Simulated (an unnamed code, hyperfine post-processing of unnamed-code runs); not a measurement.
**33S NMR of paramagnetic MnS (Rambergite)**

Aim: the shifts that the unpaired electrons of Mn give to the NMR lines of 33S in MnS (Rambergite) at 298 K.

Main program and level: unnamed code; DFT, PBEsol+U, plane-wave PAW, default files (PAW set soft_2), collinear spin, scalar-relativistic.

## Step 1: Starting point

Symmetry: P6_3mc, No. 186, hexagonal system. Conventional cell: a = 3.976 Å, b = 3.976 Å, c = 6.432 Å, α = 90.00°, β = 90.00°, γ = 120.00°. Nearest to Mn lie 4 S at 2.43 Å. Nearest to S lie 4 Mn at 2.43 Å. Farther neighbours and most contacts between anions are not listed.

The cell is an entry of the Crystallography Open Database; it need not be the form that is stable at ambient conditions. The atoms were relaxed beforehand at this level of theory at fixed cell, with all moments parallel.

## Step 2: Saturated spin state

The hyperfine field is read from the state with all Mn moments parallel, which stands for the saturated paramagnet. A Hubbard U holds the open shell closer to the ion than the plain functional does, which changes how much spin reaches the ligands.

input.yaml reads:

```yaml
crystal:
  lattice:
    - [3.976, 0.0, 0.0]
    - [-1.988, 3.4433170054, 0.0]
    - [0.0, 0.0, 6.432]
  atoms:
    - { symbol: Mn, position: [0.6666666667, 0.3333333333, 0.5036102271], spin: 5.0 }
    - { symbol: Mn, position: [0.3333333333, 0.6666666667, 0.0036102271], spin: 5.0 }
    - { symbol: S, position: [0.6666666667, 0.3333333333, 0.8813897729] }
    - { symbol: S, position: [0.3333333333, 0.6666666667, 0.3813897729] }
magnetization:
  spin_polarized: true
kpoints:
  mp_grid: { grid: [7, 7, 4] }
scf:
  lower_state_search: "off"
  occupations: { method: fermi_dirac, width: 0.02 }
hamiltonian:
  xc: pbesol
  hubbard: [{ species: Mn, l: d, u_eff: 3.9 }]
output:
  efg:
    contact_densities: true
    quadrupole_moments_barn: { Mn: 0.33, S: -0.0694 }
  forces: false
  write_density: true
  write_potential: true
  elf: true
  volumetric_format: npy
```

Launch:

```
dft run input.yaml --threads 4 --pin off --max-ram 8192MiB --backend cpu --events-out ev --progress --plain --runs-dir out
```

Numbers of over 12 decimals in the logs are rounded to 6 here.

The program printed:

```text
[a pick of lines, long numbers rounded; other set-up, energy and force rows are left out]
Functional definition: PBEsol
Crystal: 4 atoms, lattice volume = 88.058 Å³
Basis set: ecut = 420 eV, 1761 PW (Γ)
Symmetry: 12 space group operations
Magnetic group: BNS 186.203 (UNI 1433), of the structure as read, at distance tolerance 4.4e-5 Å
k-points: 24 of 196 (time reversal used)
Functional: x = pbesol(κ = 0.804, μ = 0.123457), c = pbesol(β = 0.046)
SCF iter   1: F=—  HF=-9508.168471 eV  |F-HF|=—  |Δ(HF+E_count)|=         —  Δρ=3.78e-2 (↑3.78e-2 ↓2.94e-2)  dr2=3.35e0  dr2_m=4.71e-2  M=10.000 μB ∫|m|=10.000 μB  β_m=0.30  ethr=3.10e-3  ⟨swp⟩=6.4  Hψ=6342  notcnv=0
preconditioner: auto → Resta (q_TF=auto, 2.412 Å⁻¹)  ε∞=5.0  [insulator: Δε(μ)=1.291 eV  Ē_g=10.053 eV  σ=0.020 eV  W_gap=1.00  n_scr=22 (ndim 8)  ℏωp=20.2 eV  f_vac=0.004  D(μ)=0.00/eV (n_scr^D=0)  ε∞_Penn≈5.0]
SCF iter   2: F=—  HF=-9507.457171 eV  |F-HF|=—  |Δ(HF+E_count)|=   7.11e-1  Δρ=1.65e-2 (↑1.40e-2 ↓1.65e-2)  dr2=8.86e-1  dr2_m=5.98e-3  M=10.000 μB ∫|m|=10.000 μB  β_m=0.30  ethr=3.10e-3  ⟨swp⟩=2.9  Hψ=3049  notcnv=0  defer=161
SCF iter   3: F=—  HF=-9507.327395 eV  |F-HF|=—  |Δ(HF+E_count)|=   1.30e-1  Δρ=1.14e-2 (↑7.25e-3 ↓1.14e-2)  dr2=3.72e-1  dr2_m=6.87e-3  M=10.000 μB ∫|m|=10.000 μB  β_m=0.53  ethr=2.11e-3  ⟨swp⟩=2.2  Hψ=1942  notcnv=0  defer=161
SCF iter   4: F=—  HF=-9507.268604 eV  |F-HF|=—  |Δ(HF+E_count)|=   5.88e-2  Δρ=3.83e-3 (↑2.89e-3 ↓3.83e-3)  dr2=4.47e-2  dr2_m=2.46e-3  M=10.000 μB ∫|m|=10.000 μB  β_m=0.64  ethr=8.85e-4  ⟨swp⟩=2.7  Hψ=2350  notcnv=0  defer=161
SCF iter   5: F=—  HF=-9507.273002 eV  |F-HF|=—  |Δ(HF+E_count)|=   4.40e-3  Δρ=1.50e-3 (↑1.50e-3 ↓8.92e-4)  dr2=4.00e-3  dr2_m=1.96e-4  M=10.000 μB ∫|m|=10.000 μB  β_m=0.82  ethr=1.06e-4  ⟨swp⟩=2.2  Hψ=2380  notcnv=0  defer=162
SCF iter   6: F=—  HF=-9507.275198 eV  |F-HF|=—  |Δ(HF+E_count)|=   2.20e-3  Δρ=4.02e-4 (↑4.02e-4 ↓1.95e-4)  dr2=2.67e-4  dr2_m=2.49e-5  M=10.000 μB ∫|m|=10.000 μB  β_m=0.91  ethr=9.52e-6  ⟨swp⟩=2.1  Hψ=2285  notcnv=0  defer=162
SCF iter   7: F=—  HF=-9507.275477 eV  |F-HF|=—  |Δ(HF+E_count)|=   2.78e-4  Δρ=8.75e-5 (↑8.75e-5 ↓6.93e-5)  dr2=2.75e-5  dr2_m=4.58e-7  M=10.000 μB ∫|m|=10.000 μB  β_m=0.95  ethr=6.36e-7  ⟨swp⟩=2.0  Hψ=2156  notcnv=0  defer=162
SCF iter   8: F=—  HF=-9507.275518 eV  |F-HF|=—  |Δ(HF+E_count)|=   4.14e-5  Δρ=4.16e-5 (↑4.16e-5 ↓1.57e-5)  dr2=2.07e-6  dr2_m=2.22e-7  M=10.000 μB ∫|m|=10.000 μB  β_m=0.98  ethr=6.55e-8  ⟨swp⟩=2.0  Hψ=2120  notcnv=0  defer=162
iter 9 met the thresholds in force, and the SCF goes on: an eigenvalue changes by 0.61 meV, over its tolerance of 0.50 meV (output.eigenvalues, Limitations)
SCF iter   9: F=-9507.275520 eV  HF=-9507.275520 eV  |F-HF|=7.13e-8  |Δ(HF+E_count)|=   1.48e-6  Δρ=6.21e-6 (↑6.21e-6 ↓3.95e-6)  dr2=9.11e-8  dr2_m=5.23e-9  M=10.000 μB ∫|m|=10.000 μB  β_m=0.99  ethr=2.38e-10  ⟨swp⟩=7.5  Hψ=6243  notcnv=0
SCF iter  10: F=-9507.275520 eV  HF=-9507.275520 eV  |F-HF|=2.61e-9  |Δ(HF+E_count)|=   9.96e-8  Δρ=7.99e-7 (↑7.99e-7 ↓7.65e-7)  dr2=2.97e-9  dr2_m=2.90e-11  M=10.000 μB ∫|m|=10.000 μB  ethr=2.17e-10  ⟨swp⟩=1.6  Hψ=4125  notcnv=0
SCF 1 converged in 10 iterations: F = -9507.275520 eV  dr2 = 2.97e-9
SCF converged after 10 iterations
an eigenvalue changed by more than its tolerance at an iteration that met the thresholds in force, so the SCF went on 1 time: the last check found none over its tolerance
Magnetization: 10.0000 μB (26.0000 up, 16.0000 down)
Absolute magnetization: 10.0000 μB (∫|ρ↑−ρ↓|, with the PAW one-centre terms)
Per-site moments (μB) at R_I (Å): [(4.341509, 1.000898), (4.341509, 1.000898), (0.050391, 1.000898), (0.050391, 1.000898)]
Free energy (F): -9507.275520 eV
Fermi energy:    7.680013 eV
--- PAW observables at the nuclei: V_zz in 10²¹ V/m², potentials from the cell's mean, atoms counted from 1 ---
  atom   1  Mn V_zz =    +0.165431   η = 0.0000   by run symmetry: allowed   C_q = +1.3200 MHz
            electrostatic potential = -3025.476889 V   contact ρ = 87584.125645 e/Å³   contact ρ_s (e/Å³): all electrons -1.584831, valence +7.998856
  atom   2  Mn V_zz =    +0.165431   η = 0.0000   by run symmetry: allowed   C_q = +1.3200 MHz
            electrostatic potential = -3025.476889 V   contact ρ = 87584.125645 e/Å³   contact ρ_s (e/Å³): all electrons -1.584831, valence +7.998856
  atom   3  S  V_zz =    +0.032966   η = 0.0000   by run symmetry: allowed   C_q = -0.0553 MHz
            electrostatic potential = -1632.811021 V   contact ρ = 19696.979385 e/Å³   contact ρ_s (e/Å³): all electrons +0.784819, valence +0.792621
  atom   4  S  V_zz =    +0.032966   η = 0.0000   by run symmetry: allowed   C_q = -0.0553 MHz
            electrostatic potential = -1632.811021 V   contact ρ = 19696.979385 e/Å³   contact ρ_s (e/Å³): all electrons +0.784819, valence +0.792621
--- Band table (eV; the first three rows and the last of 48) ---
  k-point 0 ↑: bands = ["-74.7621", "-74.7621", "-43.6275", "-43.6250", "-43.6250", "-43.6244", "-43.6244", "-43.6242", "-6.3833", "-5.7479", "0.9554", "0.9554", "0.9600", "1.1021", "1.1021", "1.5459", "1.8120", "1.8120", "2.0464", "2.0464", "2.4655", "6.0471", "6.0471", "6.9557", "7.0547", "7.0547", "8.2914", "9.8892", "12.9494", "12.9494", "13.3372", "14.1433"]
  k-point 1 ↑: bands = ["-74.7621", "-74.7621", "-43.6270", "-43.6249", "-43.6249", "-43.6247", "-43.6245", "-43.6245", "-6.2939", "-5.8444", "0.9228", "0.9657", "0.9657", "1.0689", "1.0689", "1.1611", "1.8573", "1.8573", "2.0239", "2.0239", "3.2872", "6.0435", "6.1844", "6.1844", "6.8961", "6.8961", "9.1515", "9.9359", "12.8868", "13.0049", "13.0049", "13.8053"]
  k-point 2 ↑: bands = ["-74.7621", "-74.7621", "-43.6258", "-43.6258", "-43.6247", "-43.6247", "-43.6247", "-43.6247", "-6.0728", "-6.0728", "0.9187", "0.9187", "1.0062", "1.0062", "1.0062", "1.0062", "1.9517", "1.9517", "1.9517", "1.9517", "4.6584", "4.6584", "6.5297", "6.5297", "6.5297", "6.5297", "9.9049", "9.9049", "12.8802", "12.8802", "13.2861", "13.2861"]
  k-point 23 ↓: bands = ["-69.9065", "-69.9065", "-38.8528", "-38.8528", "-38.8510", "-38.8510", "-38.8494", "-38.8494", "-5.2603", "-5.2603", "2.6231", "2.6231", "3.4910", "3.4910", "4.5467", "4.5467", "9.0620", "9.0620", "9.5956", "9.5956", "10.0787", "10.0787", "10.1809", "10.1809", "10.6120", "10.6120", "12.9818", "12.9818", "13.9048", "13.9048", "14.6358", "14.6358"]
Occupation matrices written to <dir>
```

Run time: 10 s. Hardware: 4 threads of Arm Neoverse N1, shared host; peak memory 0.43 GiB; 36 s of CPU time.

The cell holds 10.00 μB on 2 Mn, so S = 2.50. The contact field is B = (2μ₀/3) μB ρ_s, 7.769 T for 1 e/Å³, and A_iso = γB/(2πS) sums over all ions. The valence part leaves out the polarisation of the shells that the files keep in the core (H has none; for Li and Na most or all inner electrons count as valence):

| site | atom | atoms in cell | links to Mn | field (T) | valence part (T) | A_iso (MHz) |
| --- | --- | --- | --- | --- | --- | --- |
| S | 3 | 2 | bonded to 4 Mn at 2.43 Å | 6.10 | 6.16 | 7.98 |

Spin density in the ac plane at fractional y = 0.333, with atoms of Mn and S within 0.2 Å of it.

Ten even steps from '_' (0.0 e/Å³) to '@' (7.7 e/Å³), each cell a mean:
```
____________________________
____________________________
____________________________
____________________________
____________________________
____________________________
____________________________
____________________________
________________......______
______________..--++==..____
______________..++@@##::____
______________..--**++::____
________________......______
____________________________
____________________________
____________________________
____________________________
____________________________
____________________________
____________________________
____________________________
____________________________
```
Columns run along a (4.0 Å), rows up along c (6.4 Å). Atoms in or near the plane, at fractional coordinates: Mn at (0.67, 0.50), S at (0.67, 0.88).

## Step 3: One ion reversed at a time

Above the ordering point the moments are not free: their couplings set the Weiss constant, which scales every shift. Reversing one ion measures these couplings, and shows at once how much of each shift that ion sends.

input.yaml, the sections that differ from step 2:

```yaml
crystal:
  lattice:
    - [3.976, 0.0, 0.0]
    - [-1.988, 3.4433170054, 0.0]
    - [0.0, 0.0, 6.432]
  atoms:
    - { symbol: Mn, position: [0.6666666667, 0.3333333333, 0.5036102271], spin: -4.3 }
    - { symbol: Mn, position: [0.3333333333, 0.6666666667, 0.0036102271], spin: 4.3 }
    - { symbol: S, position: [0.6666666667, 0.3333333333, 0.8813897729] }
    - { symbol: S, position: [0.3333333333, 0.6666666667, 0.3813897729] }
output:
  efg:
    contact_densities: true
    quadrupole_moments_barn: { Mn: 0.33, S: -0.0694 }
  forces: false
# magnetization, kpoints, scf, hamiltonian: as in step 2
```

The program printed:

```text
[a pick of lines, long numbers rounded; other set-up, energy and force rows are left out]
[...]
atom   1  Mn V_zz =    +0.239425   η = 0.0000   by run symmetry: allowed   C_q = +1.9105 MHz
[...]
atom   2  Mn V_zz =    +0.239032   η = 0.0000   by run symmetry: allowed   C_q = +1.9073 MHz
[...]
atom   3  S  V_zz =    +0.113381   η = 0.0000   by run symmetry: allowed   C_q = -0.1903 MHz
[...]
atom   4  S  V_zz =    +0.113412   η = 0.0000   by run symmetry: allowed   C_q = -0.1903 MHz
[...]
Occupation matrices written to <dir>
```

Elapsed: 8.6 s, on 4 threads; peak memory 0.45 GiB; 31 s of CPU time.

The parallel state has -9507.2755 eV at zero smearing. Each flip reverses one ion with all its periodic images. It gives an energy and, by half the change of the contact field, the share of that set of ions in each shift at 298 K (ppm; atoms of one site can get unlike shares):

```
atom reversed  energy (eV)  change (meV)             S
          Mn1   -9507.3974        -121.9  9640 / 22400
```

In mean-field theory Θ = ΔE (S + 1) / (6 S k_B): Θ = -330 K. Couplings between an ion and its own images are missing, and in this cell images lie no farther than 1.2 times the shortest distance between magnetic ions, so couplings that may matter are lost and this Θ is not relied on. Θ = 0 is used for the shifts.

## Step 4: The ladder of functionals

Spin transfer to the ligands hangs on how far the functional delocalises the open shell, so other levels show how much the fields depend on it.

Contact fields (T) with all moments parallel; times on 4 threads of Arm Neoverse N1, shared host. B3LYP ran on a 5×5×3 mesh, against 7×7×4 for the first row. Each level takes the cutoff that its files ask for.

```csv
level,moment (μB),time,S
PBEsol +U Mn 3.9 eV,10.00,10 s,6.10
r2SCAN +U Mn 2.5 eV,10.00,25 s,9.05
r2SCAN,10.00,24 s,12.1
B3LYP,10.00,60 s,10.9
```

## Step 5: Scaling to the paramagnet

The shift is δ = B · g μB (S + 1) / (3 k_B (T − Θ)) with g = 2; at 298 K and Θ = 0 K one tesla gives 5260 ppm. The anisotropy is a sum over point dipoles on the Mn ions, scaled alike; on atoms bound to Mn, spin in their own p shell adds an anisotropy that this leaves out.

| site | nucleus | δ_iso (ppm) | with the calculated Θ | reduced anisotropy (ppm) | asymmetry |
| --- | --- | --- | --- | --- | --- |
| S | 33S | 32100 | 15200 | 38 | 0.00 |

The reduced anisotropy is δ_zz − δ_iso, with zz the principal value farthest from δ_iso. The Weiss constant adds its own doubt: exchange couplings from semilocal functionals with a U can miss even their sign, and a Θ lower by 100 K would lower every shift by 25 %.

## Step 6: Outcome

- spin of Mn: 2.50
- Weiss constant, mean field (rough, not used): -330 K
- 33S contact shift at 298 K, Θ = 0 K: 32100 ppm

**Reading.** At 298 K the Mn moments shift 33S on S by 32100 ppm, scaled with a pure Curie law. No measured Weiss constant is at hand, and the one from single flips is too rough to scale with, so the shifts are given for a pure Curie law; the couplings found are strong, so their size is uncertain by a factor of two or more. The flip reverses only 6 of the 12 nearest couplings; if all are alike and farther ones are small, Θ would be near -660 K, and at 298 K every shift would be 0.31 times the value at Θ = 0. The calculated Θ of -330 K would multiply them by 0.47. Over the levels shown that keep the moment, the field at S runs from 6.10 T (PBEsol +U Mn 3.9 eV) to 12.1 T (r2SCAN). 2 further runs of this session (trial settings, or flips that did not finish) are not shown. All this holds only well above the ordering temperature and the strongest exchange, neither of which is computed. The orbital (chemical) shift and the pseudocontact shift from g anisotropy are not included. Couplings this strong may order the moments above this temperature, where no paramagnetic shift is seen. For anions bound to the magnetic ion the point-dipole anisotropy lacks the spin in their own p orbitals, and their lines are broad and relax fast. The dipole sum is for a spherical crystallite; bulk susceptibility, which broadens real lines, and quadrupolar couplings are left out.

[Logs are printed without paths, hosts, clocks, repeated set-up lines and the standing remarks that a program may print on its own settings, such as how far it seeks lower states.]

[Hosts, paths, dates, database ids (printed as entryN), source tags and the programs' standing remarks are cut or masked in the printed files.]
